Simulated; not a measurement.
# Angle-resolved view of the (111) face of CsCl-type BaZn (slab Ba6Zn5), part 3 of 3

Aim: the bands that angle-resolved photoemission would see on the (111) face of CsCl-type BaZn (slab Ba6Zn5), and the vacuum level.

DFT, PBEsol, plane-wave PAW, default files, scalar-relativistic (the session's first sound run).

So far, work function, upper face (eV): 2.28 in steps 3, 4 and 5.

### 6. With LDA (continued)

From the Fermi level. Table of planar mean, electrostatic potential by z:

z (Å), planar mean, electrostatic potential (eV) and a bar from the least value:
```
        0       2.44 ##############################
        1       2.44 ##############################
        2       2.43 ##############################
        3       2.41 ##############################
        4       2.30 #############################
        5       1.77 ###########################
        6      -1.71 #############
        7      -4.19 ####
        8      -3.67 ######
        9      -4.06 ####
       10      -4.66 ##
       11      -3.92 #####
       12      -3.88 #####
       13      -3.94 #####
       14      -4.11 ####
       15      -5.07 
       16      -3.90 #####
       17      -3.71 #####
       18      -4.21 ###
       19      -0.39 ###################
       20       1.97 ############################
       21       2.35 ##############################
       22       2.42 ##############################
       23       2.43 ##############################
       24       2.44 ##############################
```

Levels are drawn here with a half width of 0.1 eV, so heights of A(k,E) don't compare between steps with other widths.

Side by side:

```csv
quantity,this run,base run,difference
"work function, upper face (eV)",2.4362,2.2815,0.155
"work function, lower face (eV)",2.4362,2.2815,0.155
```

The two runs differ clearly in the work function, upper face: 2.44 eV against 2.28 eV.

### 7. Other settings: magnetization = {"spin_polarized": true}

This step: DFT, PBEsol, plane-wave PAW, default files, scalar-relativistic; changed: magnetization = {"spin_polarized": true}.

Some settings are changed to see whether the read-outs move.

input.yaml reads:

```yaml
crystal:
  lattice:
    - [5.7678888797, 0.0, 0.0]
    - [2.8839444399, 4.995138296, 0.0]
    - [0.0, 0.0, 24.7736538737]
  atoms:
    - { symbol: Ba, position: [0.0, 0.0, 0.7302826512] }
    - { symbol: Zn, position: [0.3333333333, 0.3333333333, 0.6809050461] }
    - { symbol: Ba, position: [0.6666666667, 0.6666666667, 0.6340444746] }
    - { symbol: Zn, position: [0.0, 0.0, 0.595049797] }
    - { symbol: Ba, position: [0.3333333333, 0.3333333333, 0.547524899] }
    - { symbol: Zn, position: [0.6666666667, 0.6666666667, 0.5] }
    - { symbol: Ba, position: [0.0, 0.0, 0.452475101] }
    - { symbol: Zn, position: [0.3333333333, 0.3333333333, 0.404950203] }
    - { symbol: Ba, position: [0.6666666667, 0.6666666667, 0.3659555254] }
    - { symbol: Zn, position: [0.0, 0.0, 0.3190949539] }
    - { symbol: Ba, position: [0.3333333333, 0.3333333333, 0.2697173488] }
kpoints:
  mp_grid: { grid: [6, 6, 1] }
scf:
  occupations: { method: fermi_dirac, width: 0.05 }
  n_extra_bands: 22
hamiltonian:
  xc: pbesol
  pseudopotentials: { kind: paw }
output:
  forces: true
  write_potential: true
  volumetric_format: []
  dos:
    projected: true
    de: 0.05
    e_range: [-30, 12]
    method: { smearing: { sigma: 0.15, scheme: gaussian } }
magnetization:
  spin_polarized: true
```

Command:

```console
$ dft run input.yaml --threads 4 --pin off --max-ram 14336MiB --backend cpu --events-out ev --progress --plain --runs-dir out
```

The job ended after 24 s (4 threads of Arm Neoverse V1, shared host; peak memory 2 GiB; 93 s of CPU time).

Numbers from this step:

```yaml
free_energy: -51580.1795 eV
energy_at_zero_smearing: -51580.1324 eV
smearing_term_ts: 0.09419 eV
fermi_energy: 3.220 eV
work_function_upper_face: 2.282 eV
work_function_lower_face: 2.282 eV
```

The DOS has structure finer than the step of the table below, so its rows give means over 2 eV, whole bins alone (the curve runs from -30.0 to 2.33 eV). Peaks (eV: height): total -28.1: 26.9, -14.3: 42.3, -13.6: 34.5, -6.9: 157; Zn 3d -6.9: 157; Ba 5d* 0.6: 7.57, 2.2: 10.6; Zn 4s -3.6: 11.6; Ba 6s -4.4: 1.35, -3.9: 1.41, -1.3: 2.71, -0.8: 5.02.

* holds the states left over by the projection beside any projected weight of its own, shared among the starred shells. Table of DOS by E, zero at the Fermi level; means over each step; 7 of 9 lines; values in states/eV/cell:

| E (eV) | total | Zn 3d | Ba 5d* | Zn 4s | Ba 6s | Zn 4p* | Ba 5p |
| --- | --- | --- | --- | --- | --- | --- | --- |
| -28 | 4.48 | 0.00113 | 0 | 0.0166 | 0.0756 | 0 | 7.5e-4 |
| -26 | 0 | 0 | 0 | 0 | 0 | 0 | 0 |
| -24 | 0 | 0 | 0 | 0 | 0 | 0 | 0 |
| -22 | 0 | 0 | 0 | 0 | 0 | 0 | 0 |
| -20 | 0 | 0 | 0 | 0 | 0 | 0 | 0 |
| -18 | 0 | 0 | 0 | 0 | 0 | 0 | 0 |
| -16 | 0 | 0 | 0 | 0 | 0 | 0 | 0 |
| -14 | 17.2 | 0.0229 | 0 | 0.106 | 0.108 | 0 | 17.0 |
| -12 | 0.762 | 0.00125 | 0 | 3.6e-4 | 0.00236 | 0 | 0.757 |
| -10 | 0 | 0 | 0 | 0 | 0 | 0 | 0 |
| -8 | 6.37 | 6.35 | 0.00328 | 0.00226 | 0.00460 | 0.00274 | 0 |
| -6 | 18.7 | 18.6 | 0.00889 | 0.0329 | 0.0469 | 0.00741 | 0 |
| -4 | 4.75 | 0.0125 | 0.104 | 3.59 | 0.801 | 0.0870 | 0 |
| -2 | 1.06 | 0.00120 | 0.154 | 0.197 | 0.576 | 0.128 | 0 |
| 0 | 11.0 | 0.0127 | 4.39 | 0.421 | 2.50 | 3.66 | 0 |

This run's widths, added to any smearing of the DOS itself: Gaussian 0.6 eV, Lorentzian 0.05 eV plus 0.08 an eV of depth. Intensity against binding energy, zero at the Fermi level; values in % of the maximum within 13 eV:

```csv
binding energy (eV),21.2 eV,60 eV,1486.7 eV,5950 eV,9251.7 eV
0,43.7,1.58,4.16,6.71,6.47
2,1.92,0.680,1.16,1.90,1.95
4,4.32,2.23,5.78,13.2,14.1
6,19.0,18.4,19.6,6.90,4.20
8,13.2,13.6,13.7,5.92,4.08
10,1.46,1.82,3.27,5.77,5.59
12,-,1.97,9.80,27.7,27.6
14,-,12.9,44.8,123,121
16,-,2.01,5.72,15.0,14.9
18,-,0.548,1.67,4.49,4.57
20,-,0.287,0.952,2.71,2.90
22,-,0.206,0.822,2.61,2.97
24,-,0.199,1.10,3.95,4.70
26,-,0.317,2.63,10.4,12.7
28,-,1.05,10.0,40.4,49.9
```

Spectra as before, but with a recipe of its own (widths, and in some runs the light), which changes peak heights and what is resolved: Gaussian 0.6 eV, Lorentzian 0.05 eV plus 0.08 times the binding energy, linear light, analyser at 54.7°, emission 75° from the normal, Fermi edge at 20 K; some photon energies differ too.

The two runs compared:

```
                      quantity  this run  base run  difference
work function, upper face (eV)    2.2817    2.2815      2.0e-4
work function, lower face (eV)    2.2817    2.2815      2.0e-4
```

The work function move by 0.00 eV at most against the base run, and the converged energy is the same to the last digits.

### 8. Results

| Property | Result |
| --- | --- |
| work function | 2.28 eV |
| Zn 3d centre of the filled part above −10 eV, from the plotted curve, middle | -6.94 eV |

The Fermi level of the (111) face of CsCl-type BaZn (slab Ba6Zn5) lies 2.28 eV below the vacuum. Only the strongest levels a point were stored, too few to count surface states. At 21.2 eV the valence spectrum has its highest listed peaks within 10.8 eV at 0.3 eV (Ba 5d*) and 6.9 eV (Zn 3d). At 1486.7 eV the valence spectrum has its highest listed peak within 13 eV at 6.9 eV (Zn 3d). The shell named is the one with most of the intensity, cross sections included, not always the one with most states there. In the main run, from 1486.7 eV towards hard X-rays the Ba 5s share grows by 17 points, as its cross section falls more slowly with photon energy than those of the shells it gains on. With spin-orbit coupling on, the work function stays within 0.02 eV. With LDA, the work function moves from 2.28 to 2.44 eV. The structure comes from a computed Materials Project entry, not from a measurement. Semilocal functionals put filled localised shells such as Zn 3d too near the top of the filled states. Small or evenly spaced maxima in the DOS and spectra can be ripples of the k-mesh or the slab's few quantum-well levels. The slab's own atoms span 11.4 Å, so bulk bands appear as a few quantum-well levels, and states of the two faces can mix.

[Logs are printed without paths, hosts, clocks, repeated set-up lines and the standing remarks that a program may print on its own settings, such as how far it seeks lower states.]

[Hosts, paths, dates, database ids (printed as entryN), source tags and the programs' standing remarks are cut or masked in the printed files.]

[Maps of the electrostatic potential energy from the program leave out the sawtooth potential of an applied field or a dipole correction, so their vacuum need not be flat; work functions include it.]
